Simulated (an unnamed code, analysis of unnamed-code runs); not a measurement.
Records of electronic-structure calculations.

**A hop of O in YPO4 (I4_1/amd), charge +2**

The cell holds 47 atoms: 8 Y, 8 P and 31 O. Its edges and angles: a = 9.138 Å, b = 9.138 Å, c = 9.746 Å, α = 57.8°, β = 57.8°, γ = 64.5°. It derives from YPO4 (space group I4_1/amd). Nearest the centre at fractional (0.876, 0.375, 0.212): O36 at 1.40 Å, P12 at 1.66 Å, O43 at 2.18 Å, O27 at 2.20 Å, O47 at 2.87 Å, O35 at 2.91 Å, O31 at 2.91 Å, O20 at 3.00 Å. The cell carries charge +2.

- method: plane-wave PAW DFT, PBEsol; relaxation of all atoms of a defect supercell at fixed charge in a uniform background (and 2 further levels or steps)
- program: unnamed code
- settings of one run: cutoff 420 eV, 1×1×1 k-mesh, hop length ideal 2.56956 Å
- cost: 4 runs, 4 min in all on 8 threads of Arm Neoverse V2, shared host (the runs of this entry)
- notes: The cell carries charge +2 in a uniform background. One k-point samples the zone, so gaps and level spacings can miss the band edges.
- barrier forward: 1.46 eV
- barrier backward: 1.47 eV
- end less start: -0.01 eV
- hop length: 2.79 Å
- band iterations, as the log counts them: 14

The top of the band lies 1.46 eV above the start and 1.47 eV above the end. With an assumed prefactor of 1e13 per second it gives one hop a second along this one path at about 570 K; whether such hops link up through the crystal wasn't checked.

[Hosts, paths, dates, database ids (printed as entryN), source tags and the programs' standing remarks are cut or masked in the printed files.]
